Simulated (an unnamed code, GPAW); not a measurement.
## Polarisability and absorbance of two-dimensional TiSeS (model structure)

Wanted: the polarisability per area and the absorbance of a TiSeS (model structure) sheet. The structure is a model built here, which may or may not match a known phase. The cell is first relaxed with the unnamed code.

Calculated with GPAW 26.7.0; DFT, PBE, plane-wave PAW (GPAW data sets), scalar-relativistic, RPA, optical limit.

Most raw output is cut from this account.

### Step 1. Starting point

The cell holds 3 atoms: 1 Se, 1 Ti and 1 S. Its edges and angles: a = 3.551 Å, b = 3.551 Å, c = 29.611 Å, α = 90.0°, β = 90.0°, γ = 120.0°. The S of the upper face replaced by Se in a single layer of TiS2. Vacuum lies along c. The height across the vacuum is the one that the program set for its solve, not the one typed.

As a file:

```cif
data_structure
_symmetry_space_group_name_H-M 'P 1'
_symmetry_Int_Tables_number 1
_cell_length_a 3.5507
_cell_length_b 3.5507
_cell_length_c 29.6109
_cell_angle_alpha 90.000
_cell_angle_beta 90.000
_cell_angle_gamma 120.000
_cell_volume 323.31
loop_
_atom_site_label
_atom_site_type_symbol
_atom_site_fract_x
_atom_site_fract_y
_atom_site_fract_z
_atom_site_occupancy
Se1 Se 0.66667 0.33333 0.36656 1
Ti2 Ti 0.00000 0.00000 0.31757 1
S3 S 0.33333 0.66667 0.26844 1
```

### Step 2. Relaxation

Spectra hang on bond lengths, so the cell is first brought to its minimum.

This step: DFT, PBE, plane-wave PAW, default files, scalar-relativistic, relaxation (unnamed code).

input.yaml reads:

```yaml
crystal:
  lattice:
    - [3.5507349665, 2.9e-09, 0.0]
    - [-1.7753674857, 3.0750266816, 0.0]
    - [0.0, 0.0, 18.80316428]
  atoms:
    - { symbol: Se, position: [0.6666666667, 0.3333333333, 0.57725939] }
    - { symbol: Ti, position: [0.0, 0.0, 0.50009571] }
    - { symbol: S, position: [0.3333333333, 0.6666666667, 0.42274061] }
  periodic: [true, true, false]
kpoints:
  mp_grid: { grid: [7, 7, 1] }
scf:
  occupations: { method: fermi_dirac, width: 0.05 }
hamiltonian:
  xc: pbe
output:
  forces: true
  stress: true
relax:
  f_tol: 0.02
  max_steps: 50
  cell: {}
```

Run with:

```console
$ dft run input.yaml --threads 1 --pin off --max-ram 4096MiB --backend cpu --events-out ev --progress --plain --runs-dir out
```

Wall time 24 s (1 thread of Arm Neoverse V2, shared host); peak memory 0.45 GiB.

With the open boundary the program solves in a cell lengthened to 29.6 Å along the normal; volumes below are of that cell.

Step by step:

```csv
step,energy less that of the first step (eV),largest force component (eV/Å),volume (Å³)
1,0.0000,1.7816,323.31
2,-0.1607,0.3001,312.36
3,-0.1638,0.2812,308.89
4,-0.1681,0.0238,308.78
5,-0.1682,0.0046,308.59
6*,-0.1680,0.0047,308.59
```

Relaxation steps marked * repeat the geometry before them on a plane-wave basis chosen anew for their cell, so energy and pressure can jump there.

The run keeps the 6 symmetry operations that it works with, so distortions that break them were not tested.

```csv
cell as run,before,after,change
a (Å),3.551,3.469,-2.3 %
b (Å),3.551,3.469,-2.3 %
```

The atoms that moved most (Å, along periodic axes as changes of fractional coordinates times the final cell, across vacuum about the mean position):

```csv
atom,dx,dy,dz,length
Ti2,0.000,0.000,-0.097,0.097
Se1,0.000,0.000,0.083,0.083
S3,0.000,0.000,0.014,0.014
```

Final coordinates:

```
Se Ti S
1.0
     3.46897    0.00000    0.00000
    -1.73449    3.00422    0.00000
     0.00000    0.00000   29.61088
Se Ti S
1 1 1
Cartesian
  1.7345 1.0014 10.9374
  0.0000 0.0000 9.3060
  0.0000 2.0028 7.9632
```

The relaxation ends with a largest force component of 0.0047 eV/Å.

### Step 3. Ground state

First the ground state: is it a metal or has it a gap?

This step: DFT, PBE, plane-wave PAW (GPAW data sets), scalar-relativistic, ground state (GPAW 26.7.0).

The cell differs from the one that the last finished run ended in (c 29.611 → 18.803 Å).

gs.py reads:

```python
from ase import Atoms
from ase.dft.bandgap import bandgap
from gpaw import GPAW, PW, FermiDirac

atoms = Atoms(['Se', 'Ti', 'S'],
              cell=[[3.468972018693, 0.000000002814, 0.000000000000],
                    [-1.734486011784, 3.004217891798, 0.000000000000],
                    [0.000000000000, 0.000000000000, 18.803164280000]],
              scaled_positions=[[0.666666666667, 0.333333333333, 0.579086738300],
                                [0.000000000000, 1.000000000000, 0.492326804700],
                                [0.333333333333, 0.666666666667, 0.420913261700]],
              pbc=[True, True, False])
atoms.calc = GPAW(mode=PW(500), xc='PBE', kpts={'size': (7, 7, 1), 'gamma': True},
                  occupations=FermiDirac(0.05), maxiter=150, txt='gs.txt')
print('energy (eV)', atoms.get_potential_energy())
print('Fermi level (eV)', atoms.calc.get_fermi_level())
print('valence electrons', atoms.calc.get_number_of_electrons())
print('gap (eV)', bandgap(atoms.calc, output=None)[0])
print('direct gap (eV)', bandgap(atoms.calc, direct=True, output=None)[0])
atoms.calc.write('gs.gpw')
```

Run with:

```console
$ OMP_NUM_THREADS=1 python gs.py
```

This step gave:

| Item | Value |
| --- | --- |
| energy | -17.87 eV |
| Fermi energy | -1.807 eV |
| electrons | 24 |

There are states at the Fermi level within the smearing, so the occupations stay smeared and the carriers get a Drude term.

### Step 4. Bands for the response

The response needs many more empty bands than the density does.

This step: DFT, PBE, plane-wave PAW (GPAW data sets), scalar-relativistic, bands at fixed density (GPAW 26.7.0).

nscf.py reads:

```python
from ase.dft.bandgap import bandgap
from gpaw import GPAW, FermiDirac

calc = GPAW('gs.gpw').fixed_density(kpts={'size': (19, 19, 1), 'gamma': True}, nbands=53, convergence={'bands': 47},
                                    occupations=FermiDirac(0.05), txt='nscf.txt')
print('gap (eV)', bandgap(calc, output=None)[0])
print('direct gap (eV)', bandgap(calc, direct=True, output=None)[0])
print('top band over the Fermi level (eV)', min(calc.get_eigenvalues(kpt=k)[46] for k in range(len(calc.get_ibz_k_points()))) - calc.get_fermi_level())
calc.write('full.gpw', mode='all')
```

Run with:

```console
$ OMP_NUM_THREADS=1 python nscf.py
```

### Step 5. Dielectric function, RPA

Local fields let the induced charge screen the field inside the cell, which as a rule lowers ε, most along directions where the density is uneven.

This step: DFT, PBE, plane-wave PAW (GPAW data sets), scalar-relativistic, RPA, optical limit (GPAW 26.7.0).

df.py reads:

```python
from gpaw.response.df import DielectricFunction

df = DielectricFunction('full.gpw', frequencies={'type': 'nonlinear', 'domega0': 0.03, 'omega2': 8},
                        ecut=60,
                        eta=0.1,
                        nbands=47,
                        truncation='2D',
                        rate=0.1,
                        txt='df.txt')
for direction in ['x', 'z']:
    df.get_polarizability(xc='RPA', direction=direction, filename=f'df_{direction}.csv')
```

Run with:

```console
$ OMP_NUM_THREADS=1 python df.py
```

Numbers from this step:

```
strongest absorbance peak : 3.940 eV
peak absorbance           : 11.90 %
```

Some rows of df_x.csv (energy; Re and Im without local fields; Re and Im with them):

```text
0.000000, 262.052388, -0.000000, 261.382468, -0.000000
0.460735, 3.042618, 8.499709, 2.551978, 8.429989
0.943989, 7.108199, 9.704813, 6.581477, 9.343968
1.451455, -0.255094, 11.796947, 0.104816, 11.639447
1.984998, 0.279866, 3.339963, -0.152255, 3.193797
2.546682, 1.708910, 3.901389, 1.440866, 3.591310
3.138794, 2.212037, 3.303876, 1.937747, 3.090568
3.763875, 2.569728, 5.444330, 2.063922, 4.893652
4.424758, -0.556949, 4.672573, -0.329121, 4.336535
5.124608, -1.769456, 2.659714, -1.715434, 2.860054
5.866977, -1.390039, 1.830493, -1.478380, 1.800385
6.655862, -0.652238, 0.937809, -0.802114, 0.930885
7.495775, 0.527562, 1.454820, 0.299878, 1.372651
8.391833, 0.636739, 1.419060, 0.311048, 1.217331
9.349861, -0.085023, 2.107722, -0.314251, 1.747707
10.376517, -0.751289, 2.381707, -0.688138, 1.696586
11.479449, -0.977777, 1.462362, -0.789858, 0.957431
12.667487, -1.185130, 1.145957, -0.712049, 0.915845
13.950874, -1.205621, 0.841150, -0.608688, 0.784686
```

The absorbance of the free sheet, E ∥ x has structure finer than the step of the table below, so its rows give means over 0.5 eV, whole bins alone (the curve runs from 0.305 to 15.0 eV). Peaks (eV: height): 1.25: 11.6, 1.52: 10.7, 3.94: 11.9, 4.61: 11.8, 5.51: 9.10, 7.67: 7.16, 10.17: 10.8.

Absorbance of the free sheet, E ∥ x against photon energy; means over each step:

photon energy (eV), absorbance of the free sheet, E ∥ x (%) and a bar from the least value:
```
      1.0        6.6 ############
      1.5        8.8 ####################
      2.0        3.9 #
      2.5        5.0 #####
      3.0        5.7 ########
      3.5        7.9 #################
      4.0       11.1 #############################
      4.5       11.3 ##############################
      5.0        9.6 ########################
      5.5        8.1 ##################
      6.0        5.8 ########
      6.5        4.2 ##
      7.0        3.6 
      7.5        6.0 #########
      8.0        6.0 #########
      8.5        7.1 ##############
      9.0        9.0 #####################
      9.5        8.9 #####################
     10.0        9.9 ########################
     10.5        9.5 #######################
     11.0        7.9 #################
     11.5        6.7 ############
     12.0        6.4 ###########
     12.5        6.9 #############
     13.0        6.0 #########
     13.5        5.9 #########
     14.0        6.4 ###########
     14.5        5.6 ########
```

The Im polarisability per area has structure finer than the step of the table below, so its rows give means over 0.5 eV, whole bins alone (the curve runs from 0.305 to 15.0 eV). Peaks (eV: height): E ∥ x 0.88: 10.5, 1.21: 16.7, 3.94: 5.41; E ∥ z 8.09: 0.136, 12.18: 0.249.

Im polarisability per area against photon energy; means over each step:

```csv
photon energy (eV),E ∥ x (Å),E ∥ z (Å)
1.0,10.9,5.5e-4
1.5,10.5,0.00123
2.0,3.24,0.00220
2.5,3.29,0.00652
3.0,3.18,0.00673
3.5,3.86,0.00625
4.0,4.94,0.00921
4.5,4.46,0.00983
5.0,3.38,0.0108
5.5,2.54,0.0123
6.0,1.62,0.0222
6.5,1.07,0.0647
7.0,0.849,0.0574
7.5,1.33,0.0852
8.0,1.26,0.112
8.5,1.41,0.0972
9.0,1.73,0.0728
9.5,1.63,0.0682
10.0,1.72,0.110
10.5,1.58,0.139
11.0,1.23,0.152
11.5,0.977,0.189
12.0,0.898,0.221
12.5,0.937,0.217
13.0,0.769,0.201
13.5,0.729,0.189
14.0,0.771,0.179
14.5,0.640,0.180
```

Re polarisability per area against photon energy:

```csv
photon energy (eV),E ∥ x (Å),E ∥ z (Å)
0.5,3.67,0.367
1.0,7.69,0.368
1.5,-1.24,0.370
2.0,-0.0770,0.374
2.5,1.60,0.380
3.0,1.38,0.377
3.5,1.82,0.384
4.0,0.290,0.390
4.5,-0.239,0.396
5.0,-1.71,0.407
5.5,-1.23,0.420
6.0,-1.38,0.444
6.5,-0.817,0.444
7.0,-0.221,0.444
7.5,0.293,0.437
8.0,-0.114,0.464
8.5,0.360,0.407
9.0,0.0382,0.425
9.5,-0.375,0.461
10.0,-0.234,0.505
10.5,-0.815,0.493
11.0,-0.930,0.501
11.5,-0.778,0.510
12.0,-0.613,0.493
12.5,-0.645,0.434
13.0,-0.677,0.446
13.5,-0.593,0.452
14.0,-0.614,0.470
14.5,-0.649,0.529
```

### Step 6. What came out

```
strongest absorbance peak : 3.94 eV
peak absorbance           : 11.9 %
```

**Reading.** At this level (PBE, RPA) the TiSeS sheet is metallic or nearly so and absorbs 4.1 % of green light at normal incidence. In the base run the highest peak of the absorbance, the carriers’ rise at the lowest energies apart, is 11.9 % of normally incident light, at 3.94 eV (E ∥ x, up to 15 eV). The carriers' damping of 0.1 eV is typed, not computed; it shapes the response at the lowest energies. The run has no spin polarisation; magnetic order or correlation, untested here, could change the spectrum. The sum runs over mesh points, so small or evenly spaced maxima can still be ripples of the mesh. GPAW gives the polarisability directly, with the Coulomb interaction cut off across the sheet. In this version of GPAW the matrix elements of the optical limit are incomplete, which can lower ε − 1 by up to a tenth where first-row anions or d states rule, and shift it by more in d metals. GPAW's carrier term has the form −ωp²/(ω + i·rate)², which damps like twice the rate and fails at low energy, so the curves leave the lowest energies out.

[Machine, clock and banner lines and Python warnings are left out of the logs.]

[Logs are printed without paths, hosts, clocks, repeated set-up lines and the standing remarks that a program may print on its own settings, such as how far it seeks lower states.]

[Hosts, paths, dates, database ids (printed as entryN), source tags and the programs' standing remarks are cut or masked in the printed files.]
